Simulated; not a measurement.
# The (100) face of bcc Mo (8-atom slab): surface electronic structure, part 2 of 2

Wanted: the bands by layer, the work function or ionisation potential, and valence spectra of the (100) face of bcc Mo (8-atom slab).

DFT, PBEsol, plane-wave PAW, default files, scalar-relativistic.

So far: The starting structure; Layer-resolved bands, DOS and potential.

## 2. Layer-resolved bands, DOS and potential (continued)

The planar mean, electrostatic potential oscillates, so the rows of the table below give means over windows of 1.48 Å about each position, cut where the curve ends. Its maxima inside the range that stand out by 2 % of the span (Å: eV): 7.4: -13.0, 8.9: -7.94, 10.5: -9.99, 12.0: -8.84, 13.5: -9.99, 15.1: -7.94, 16.6: -13.0. Its minima: 6.8: -16.3, 8.0: -16.5, 9.8: -16.2, 11.3: -16.3, 12.7: -16.3, 14.2: -16.2, 16.0: -16.5, 17.2: -16.3.

From the Fermi level. Table of planar mean, electrostatic potential by z; means over each step:

z (Å), planar mean, electrostatic potential (eV) and a bar from the least value:
```
     0.74        3.9 ##############################
     2.22        3.9 ##############################
     3.70        3.9 ##############################
     5.18        2.1 ###########################
     6.66      -12.4 ###
     8.14      -13.5 #
     9.62      -12.9 ##
    11.10      -13.2 ##
    12.58      -12.9 ##
    14.06      -13.1 ##
    15.54      -12.5 ###
    17.02      -14.1 
    18.50        0.0 #######################
    19.98        3.8 ##############################
    21.46        3.9 ##############################
    22.94        3.9 ##############################
```

Shapes are the site's partial DOS without matrix elements, which overweights lines from ligand s bands. Table of intensity, Mo L-beta2 by emission energy less the core level's binding energy, zero at the Fermi level; read off at these points:

| emission energy less the core level's binding energy (eV) | intensity, Mo L-beta2 (% of the unpolarised maximum) |
| --- | --- |
| -8.50 | 5.38 |
| -8.25 | 5.95 |
| -8.00 | 6.61 |
| -7.75 | 7.41 |
| -7.50 | 8.36 |
| -7.25 | 9.52 |
| -7.00 | 11.0 |
| -6.75 | 12.8 |
| -6.50 | 15.1 |
| -6.25 | 18.0 |
| -6.00 | 21.9 |
| -5.75 | 26.8 |
| -5.50 | 32.9 |
| -5.25 | 40.2 |
| -5.00 | 48.2 |
| -4.75 | 56.7 |
| -4.50 | 65.1 |
| -4.25 | 73.0 |
| -4.00 | 80.3 |
| -3.75 | 86.7 |
| -3.50 | 92.2 |
| -3.25 | 96.4 |
| -3.00 | 99.1 |
| -2.75 | 100.0 |
| -2.50 | 99.2 |
| -2.25 | 97.2 |
| -2.00 | 94.3 |
| -1.75 | 90.6 |
| -1.50 | 86.2 |
| -1.25 | 81.2 |
| -1.00 | 75.9 |
| -0.75 | 70.1 |
| -0.50 | 63.5 |
| -0.25 | 56.1 |
| 0.00 | 48.1 |
| 0.25 | 40.0 |
| 0.50 | 32.6 |
| 0.75 | 26.4 |
| 1.00 | 21.4 |
| 1.25 | 17.6 |

Window up to 0.8 eV. Shell moments, by row:

| element | shell | occupied states an atom | centre of occupied part (eV) | rms width of occupied part (eV) | centre up to the window's top (eV) | rms width up to the window's top (eV) |
| --- | --- | --- | --- | --- | --- | --- |
| Mo | 5s | 0.6912 | -3.497 | 1.749 | -3.198 | 1.974 |
| Mo | 5p* | 0.1455 | -2.194 | 1.461 | -1.743 | 1.65 |
| Mo | 4d | 5.16 | -2.527 | 1.361 | -2.245 | 1.559 |

Recipe: projected DOS times atomic cross section and asymmetry factor (linear light, 10° from the polarisation), occupied states only, Fermi edge at 20 K, a Lorentzian width of 0.1 eV growing by 0 eV per eV of binding energy, and a resolution of 0.15 eV. Each atom is damped by exp[−depth/(λ cos θ)], θ = 0° from the normal, λ from the universal curve. Curves are cut 10 eV under the photon energy, above any shell that the free atom's threshold puts out of reach, or at the lower edge of the window: 8.8 eV at 21.2 eV, 8.8 eV at 40.8 eV, 8.8 eV at 1486.7 eV and 8.8 eV at 8047.8 eV. A star in tables and legends marks shells that hold the states left over by the projection (1.1 % of the filled ones), a stand-in for orbitals that the files don't project on. Matrix elements of the solid and inelastic losses aren't modelled, nor non-dipole terms, which matter above 3 keV.

Share of each shell in the spectrum's area (%), by photon energy:

| shell | 21.2 eV | 40.8 eV | 1486.7 eV | 8047.8 eV |
| --- | --- | --- | --- | --- |
| Mo 5s | 0.1 | 0.3 | 4.4 | 41.8 |
| Mo 4d | 99.8 | 99.6 | 95.3 | 57.1 |

Cross sections used, in Mb an electron:

| shell | 21.2 eV | 40.8 eV | 1486.7 eV | 8047.8 eV |
| --- | --- | --- | --- | --- |
| Mo 5s | 0.022 | 0.027 | 2.2e-4 | 7.6e-6 |
| Mo 4d | 5.0 | 1.6 | 8.4e-4 | 2.5e-6 |

Regions along c: top from 15.1 to 21.3 Å, middle from 9.8 to 14.2 Å.

States with weight above 0.08 nearest the zero at M of the zone, within the window kept, -6.9 to 1.1 eV (levels that the program groups as degenerate share a row):

| E (eV) | weight, total | weight, top | weight, middle |
| --- | --- | --- | --- |
| -4.16 | 2.00 | 0.56 | 0.35 |
| -3.23 | 2.00 | 0.11 | 1.50 |
| -3.17 | 2.00 | 0.33 | 0.81 |
| -3.13 | 2.00 | 0.53 | 0.84 |
| -2.83 | 2.00 | 0.50 | 0.65 |
| -2.28 | 2.00 | 0.67 | 0.37 |
| -2.25 | 2.00 | 0.69 | 0.45 |
| -1.76 | 2.00 | 0.75 | 0.37 |
| -0.93 | 2.00 | 0.57 | 0.60 |
| 0.35 | 2.00 | 0.40 | 0.94 |

States with weight above 0.08 nearest the zero at Γ of the zone, within the window kept, -6.9 to 1.1 eV (levels that the program groups as degenerate share a row):

| E (eV) | weight, total | weight, top | weight, middle |
| --- | --- | --- | --- |
| -1.17 | 2.00 | 0.32 | 0.82 |
| -1.05 | 1.00 | 0.37 | 0.10 |
| -0.87 | 2.00 | 0.61 | 0.50 |
| -0.52 | 1.00 | 0.29 | 0.41 |
| -0.42 | 2.00 | 0.73 | 0.39 |
| -0.04 | 1.00 | 0.29 | 0.37 |
| -0.02 | 1.00 | 0.49 | 0.01 |
| -0.01 | 1.00 | 0.49 | 0.00 |
| 0.15 | 2.00 | 0.65 | 0.49 |
| 0.38 | 1.00 | 0.14 | 0.44 |

States with weight above 0.08 nearest the zero at X of the zone, within the window kept, -6.9 to 1.1 eV (levels that the program groups as degenerate share a row):

| E (eV) | weight, total | weight, top | weight, middle |
| --- | --- | --- | --- |
| -3.24 | 2.00 | 0.28 | 1.09 |
| -3.17 | 2.00 | 0.69 | 0.44 |
| -2.70 | 2.00 | 0.63 | 0.33 |
| -2.65 | 2.00 | 0.30 | 0.95 |
| -1.92 | 2.00 | 0.60 | 0.33 |
| -1.84 | 2.00 | 0.62 | 0.72 |
| -0.73 | 2.00 | 0.61 | 0.67 |
| -0.70 | 2.00 | 0.44 | 0.71 |
| 0.12 | 2.00 | 0.35 | 0.95 |
| 0.47 | 2.00 | 0.56 | 0.61 |

The largest force component on a free atom is 0.073 eV/Å, so the geometry isn't quite at rest for these settings. At the Fermi level the DOS is 7.03 states/eV a cell, and on the broadened curves Mo 4d holds 86 % of the total there.

## 3. Core holes

System of this step: Mo. The cell holds 32 atoms: 32 Mo. Cell: a = 6.294 Å, b = 6.294 Å, c = 24.014 Å, α = 90.0°, β = 90.0°, γ = 90.0°. It derives from Mo. How the cell was made: stoichiometric; both faces alike. Regions: L1, 4 atoms (4 Mo); L2, 4 atoms (4 Mo); L3, 4 atoms (4 Mo); mid, 8 atoms (8 Mo); rest, 12 atoms (12 Mo). Vacuum lies along c.

XPS shifts tell sites apart. Each chosen atom gets a core hole in a self-consistent pass of its own, in a cell repeated 2×2×1 to part the hole from its images.

The input, input.yaml:

```yaml
crystal:
  lattice:
    - [6.29366, 0.0, 0.0]
    - [0.0, 6.29366, 0.0]
    - [0.0, 0.0, 24.013905]
  atoms:
    - { symbol: Mo_h, position: [0.5, 0.5, 0.7195441911] }
    - { symbol: Mo, position: [0.5, 1.0, 0.7195441911] }
    - { symbol: Mo, position: [1.0, 0.5, 0.7195441911] }
    - { symbol: Mo, position: [1.0, 1.0, 0.7195441911] }
    - { symbol: Mo_h, position: [0.25, 0.25, 0.6636009088] }
    - { symbol: Mo, position: [0.25, 0.75, 0.6636009088] }
    - { symbol: Mo, position: [0.75, 0.25, 0.6636009088] }
    - { symbol: Mo, position: [0.75, 0.75, 0.6636009088] }
    - { symbol: Mo_h, position: [0.5, 0.5, 0.5957667952] }
    - { symbol: Mo, position: [0.5, 1.0, 0.5957667952] }
    - { symbol: Mo, position: [1.0, 0.5, 0.5957667952] }
    - { symbol: Mo, position: [1.0, 1.0, 0.5957667952] }
    - { symbol: Mo_h, position: [0.25, 0.25, 0.532760499] }
    - { symbol: Mo, position: [0.25, 0.75, 0.532760499] }
    - { symbol: Mo, position: [0.75, 0.25, 0.532760499] }
    - { symbol: Mo, position: [0.75, 0.75, 0.532760499] }
    - { symbol: Mo, position: [0.5, 0.5, 0.467239501] }
    - { symbol: Mo, position: [0.5, 1.0, 0.467239501] }
    - { symbol: Mo, position: [1.0, 0.5, 0.467239501] }
    - { symbol: Mo, position: [1.0, 1.0, 0.467239501] }
    - { symbol: Mo, position: [0.25, 0.25, 0.4042332048] }
    - { symbol: Mo, position: [0.25, 0.75, 0.4042332048] }
    - { symbol: Mo, position: [0.75, 0.25, 0.4042332048] }
    - { symbol: Mo, position: [0.75, 0.75, 0.4042332048] }
    - { symbol: Mo, position: [0.5, 0.5, 0.3363990912] }
    - { symbol: Mo, position: [0.5, 1.0, 0.3363990912] }
    - { symbol: Mo, position: [1.0, 0.5, 0.3363990912] }
    - { symbol: Mo, position: [1.0, 1.0, 0.3363990912] }
    - { symbol: Mo, position: [0.25, 0.25, 0.2804558089] }
    - { symbol: Mo, position: [0.25, 0.75, 0.2804558089] }
    - { symbol: Mo, position: [0.75, 0.25, 0.2804558089] }
    - { symbol: Mo, position: [0.75, 0.75, 0.2804558089] }
kpoints:
  mp_grid: { grid: [6, 6, 1] }
scf:
  occupations: { method: fermi_dirac, width: 0.05 }
  n_extra_bands: 8
hamiltonian:
  xc: pbesol
  pseudopotentials: { kind: paw }
output:
  forces: true
  write_potential: true
  volumetric_format: []
  core_levels:
    shells: { Mo_h: "3d" }
    counted_from: fermi_level
    add_spin: false
```

Command:

```bash
$ dft run input.yaml --threads 4 --pin off --max-ram 8192MiB --backend cpu --events-out ev --progress --plain --runs-dir out
```

Numbers of over 12 decimals in the logs are rounded to 6 here.

Log:

```text
[...]
Crystal: 32 atoms, lattice volume = 951.195 Å³
Basis set: ecut = 420 eV, 18621 PW (Γ), exchange–correlation on 90×90×324 points (8 copies of the dense FFT grid, shifted against one another)
Bands: 232, of which v1, the nominal top of the filled ones, is band 224 counted from 1 (223 counted from 0)
Symmetry: 2 space group operations
[...]
k-points: 13 of 36 (time reversal used)
[...]
SCF iter   1: F=—  HF=-156701.689646 eV  |F-HF|=—  |Δ(HF+E_count)|=         —  Δρ=8.09e-3  dr2=1.74e0  ethr=1.77e-3  ⟨swp⟩=8.8  Hψ=15350  notcnv=0
[...]
SCF iter   9: F=-156701.536301 eV  HF=-156701.536301 eV  |F-HF|=1.27e-8  |Δ(HF+E_count)|=   3.52e-8  Δρ=1.20e-6  dr2=3.11e-8  ethr=2.23e-11  ⟨swp⟩=12.9  Hψ=26144  notcnv=0
SCF 1 converged in 9 iterations: F = -156701.536301 eV  dr2 = 3.11e-8
[...]
── core hole 1/4: 3d of Mo_h 0 ──
── 3d of Mo_h 0: 226.436 eV over the cell without the hole, in 12 iterations ──
── core hole 2/4: 3d of Mo_h 4 ──
── 3d of Mo_h 4: 226.985 eV over the cell without the hole, in 12 iterations ──
── core hole 3/4: 3d of Mo_h 8 ──
── 3d of Mo_h 8: 226.968 eV over the cell without the hole, in 12 iterations ──
── core hole 4/4: 3d of Mo_h 12 ──
── 3d of Mo_h 12: 226.984 eV over the cell without the hole, in 12 iterations ──
SCF converged after 9 iterations
Free energy (F): -156701.536301 eV
[...]
Internal energy: -156701.305613 eV  (E = F + TS)
E sigma→0 (E₀):  -156701.420957 eV
Entropy (-TS):   -0.230688 eV (-7.209 meV/atom)
Fermi energy:    9.142950 eV
[...]
--- Forces (eV/Å), atoms counted from 1 ---
  atom   1  Mo_h    -0.00000078    -0.00000078     0.06601582
  atom   2  Mo      -0.00000098     0.00000080     0.06602735
  atom   3  Mo       0.00000080    -0.00000098     0.06602735
  atom   4  Mo       0.00000102     0.00000102     0.06603952
  atom   5  Mo_h     0.00000624     0.00000624    -0.01102228
  atom   6  Mo       0.00000641    -0.00000618    -0.01102270
  atom   7  Mo      -0.00000618     0.00000641    -0.01102270
  atom   8  Mo      -0.00000638    -0.00000638    -0.01102221
  atom   9  Mo_h    -0.00000090    -0.00000090    -0.07266906
  atom  10  Mo      -0.00000105     0.00000095    -0.07267655
  atom  11  Mo       0.00000095    -0.00000105    -0.07267655
  atom  12  Mo       0.00000109     0.00000109    -0.07269172
  atom  13  Mo_h    -0.00000250    -0.00000250     0.32751836
  atom  14  Mo      -0.00000242     0.00000257     0.32751703
  atom  15  Mo       0.00000257    -0.00000242     0.32751703
  atom  16  Mo       0.00000248     0.00000248     0.32751661
  atom  17  Mo       0.00000013     0.00000013    -0.32751171
  atom  18  Mo       0.00000005    -0.00000007    -0.32752390
  atom  19  Mo      -0.00000007     0.00000005    -0.32752390
  atom  20  Mo      -0.00000000    -0.00000000    -0.32751374
  atom  21  Mo      -0.00000324    -0.00000324     0.07268190
  atom  22  Mo      -0.00000310     0.00000330     0.07268171
  atom  23  Mo       0.00000330    -0.00000310     0.07268171
  atom  24  Mo       0.00000316     0.00000316     0.07268162
  atom  25  Mo       0.00000019     0.00000019     0.01102988
  atom  26  Mo      -0.00000001    -0.00000019     0.01101773
  atom  27  Mo      -0.00000019    -0.00000001     0.01101773
  atom  28  Mo       0.00000000     0.00000000     0.01103522
  atom  29  Mo      -0.00000007    -0.00000007    -0.06603037
  atom  30  Mo       0.00000014     0.00000011    -0.06603024
  atom  31  Mo       0.00000011     0.00000014    -0.06603024
  atom  32  Mo      -0.00000009    -0.00000009    -0.06603014
  max |Σ_I F_I| component: 8.58e-6 eV/Å
--- Band table (eV; the first three rows and the last of 13) ---
  k-point 0: bands = [... 220 lower, 9.2579, 9.2579, 9.2579, 9.2905, 9.2905, 9.4899, 9.4899, 9.5249, ... 4 higher]
  k-point 1: bands = [... 220 lower, 9.0687, 9.1220, 9.1220, 9.2085, 9.2372, 9.3415, 9.5258, 9.5739, ... 4 higher]
  k-point 2: bands = [... 220 lower, 9.0857, 9.1419, 9.1978, 9.1978, 9.3446, 9.3446, 9.3941, 9.4764, ... 4 higher]
  k-point 12: bands = [... 220 lower, 8.8741, 8.8741, 8.8741, 8.8741, 8.8748, 8.8748, 8.8748, 8.8748, ... 4 higher]
--- Core levels from the Fermi level (as output.core_levels.counted_from types it; a hole's nearest image at 6.3 Å) ---
  the holes have no spin, as output.core_levels.add_spin types it
  atom         alike  shell      binding/eV   shift/eV difference/eV images/eV   SCF
  Mo_h 0           1     3d         226.436     +0.000       226.436         –    12
  Mo_h 4           1     3d         226.985     +0.548       226.985         –    12
  Mo_h 8           1     3d         226.968     +0.532       226.968         –    12
  Mo_h 12          1     3d         226.984     +0.547       226.984         –    12
  the dataset of Mo_h with a 3d hole: scattering error 0.005 eV; free atom: scalar-relativistic, large and small components
  the two lines of Mo_h's 3d: 3d3/2 +1.908 eV and 3d5/2 -1.272 eV off its levels, 2 : 3 in strength
```

The job ended after 9 min (4 threads of Intel Xeon at 2.80GHz (Skylake/Cascade Lake), shared host; peak memory 5.4 GiB).

This step gave:

* free energy: -156701.5363 eV
* energy at zero smearing: -156701.4210 eV
* smearing term TS: 0.2307 eV
* symmetry operations: 2

Each level is the free energy with the hole less that without it. The electron goes to the Fermi level, so the difference is a binding energy from E_F. The hole's nearest image is 6.3 Å away, and the holes carry no spin, so absolute levels are rough.

| atom | region | shell | level (eV) | shift (eV) | j lines (eV) | doubts |
| --- | --- | --- | --- | --- | --- | --- |
| Mo1 | layer 1 | 3d | 226.44 | -0.55 | 228.34 / 225.16 | - |
| Mo5 | layer 2 | 3d | 226.98 | +0.00 | 228.89 / 225.71 | - |
| Mo9 | layer 3 | 3d | 226.97 | -0.02 | 228.88 / 225.70 | - |
| Mo13 | middle | 3d | 226.98 | +0.00 | 228.89 / 225.71 | - |

Levels of p, d and f shells are means over their two j lines, weighted by degeneracy; the splitting comes from the atom's own solve. Shifts count from the last listed atom of each element.

The Mo 3d lines of the listed atoms alone (other atoms of the cell aren't counted), as Gaussians 0.8 eV wide, no depth weighting. Table of intensity by Mo 3d level; read off at these points:

| Mo 3d level (eV) | intensity (%) |
| --- | --- |
| 223.80 | 0.00959 |
| 224.00 | 0.0855 |
| 224.20 | 0.543 |
| 224.40 | 2.46 |
| 224.60 | 8.06 |
| 224.80 | 19.6 |
| 225.00 | 37.3 |
| 225.20 | 59.8 |
| 225.40 | 83.9 |
| 225.60 | 99.3 |
| 225.63 | 99.9 |
| 225.80 | 92.3 |
| 226.00 | 63.8 |
| 226.20 | 31.8 |
| 226.40 | 11.3 |
| 226.60 | 2.87 |
| 226.80 | 0.516 |
| 227.00 | 0.0735 |
| 227.20 | 0.0755 |
| 227.40 | 0.427 |
| 227.60 | 1.87 |
| 227.80 | 5.92 |
| 228.00 | 14.0 |
| 228.20 | 26.2 |
| 228.40 | 41.4 |
| 228.60 | 57.3 |
| 228.80 | 66.5 |
| 229.00 | 60.2 |
| 229.20 | 40.3 |
| 229.40 | 19.5 |
| 229.60 | 6.72 |
| 229.80 | 1.64 |
| 230.00 | 0.284 |
| 230.20 | 0.0348 |

## 4. Outcome

| Item | Value |
| --- | --- |
| work function | 3.94 eV |
| states held at the top | -0.01 eV at Γ (49 % on each face); -0.02 eV at Γ (49 % on each face) |
| Mo 4d centre of the filled part above −10 eV, from the plotted curve, middle | -2.73 eV |
| Mo 4d centre of the filled part above −10 eV, from the plotted curve, layer 1 | -1.86 eV |
| Mo 4d centre of the filled part above −10 eV, from the plotted curve, layer 3 | -2.72 eV |
| Mo core shifts among the listed atoms, from the last listed one | -0.55 to +0.00 eV |

**Reading.** The Fermi level of the (100) face of bcc Mo (8-atom slab) lies 3.94 eV below the vacuum. 2 levels of weight over 0.3 between −3.0 and 1.1 eV at the labelled points keep to the outer layers (over 36 % in the top region, under 6 % in the middle), as surface states do (in so thin a slab a quantum-well level with a node in the middle can look the same); of these the nearest to the zero is at -0.01 eV (Γ). Core shifts: Mo -0.55 to +0.00 eV. Among the sites run, the most bound Mo 3d level is that of Mo5 (layer 2), tied with Mo13, bonded to 13 Mo; the least bound, 0.55 eV shallower, that of Mo1 (layer 1), bonded to 9 Mo. In the main run, from 1486.7 eV towards hard X-rays the Mo 5s share grows by 37 points, as its cross section falls more slowly with photon energy than those of the shells it gains on. Small or evenly spaced maxima in the DOS and spectra can be ripples of the k-mesh or the slab's few quantum-well levels. The slab's own atoms span 10.5 Å, so bulk bands appear as a few quantum-well levels, and states of the two faces can mix.

[Logs are printed without paths, hosts, clocks, repeated set-up lines and the standing remarks that a program may print on its own settings, such as how far it seeks lower states.]

[Hosts, paths, dates, database ids (printed as entryN), source tags and the programs' standing remarks are cut or masked in the printed files.]

[Maps of the electrostatic potential energy from the program leave out the sawtooth potential of an applied field or a dipole correction, so their vacuum need not be flat; work functions include it.]
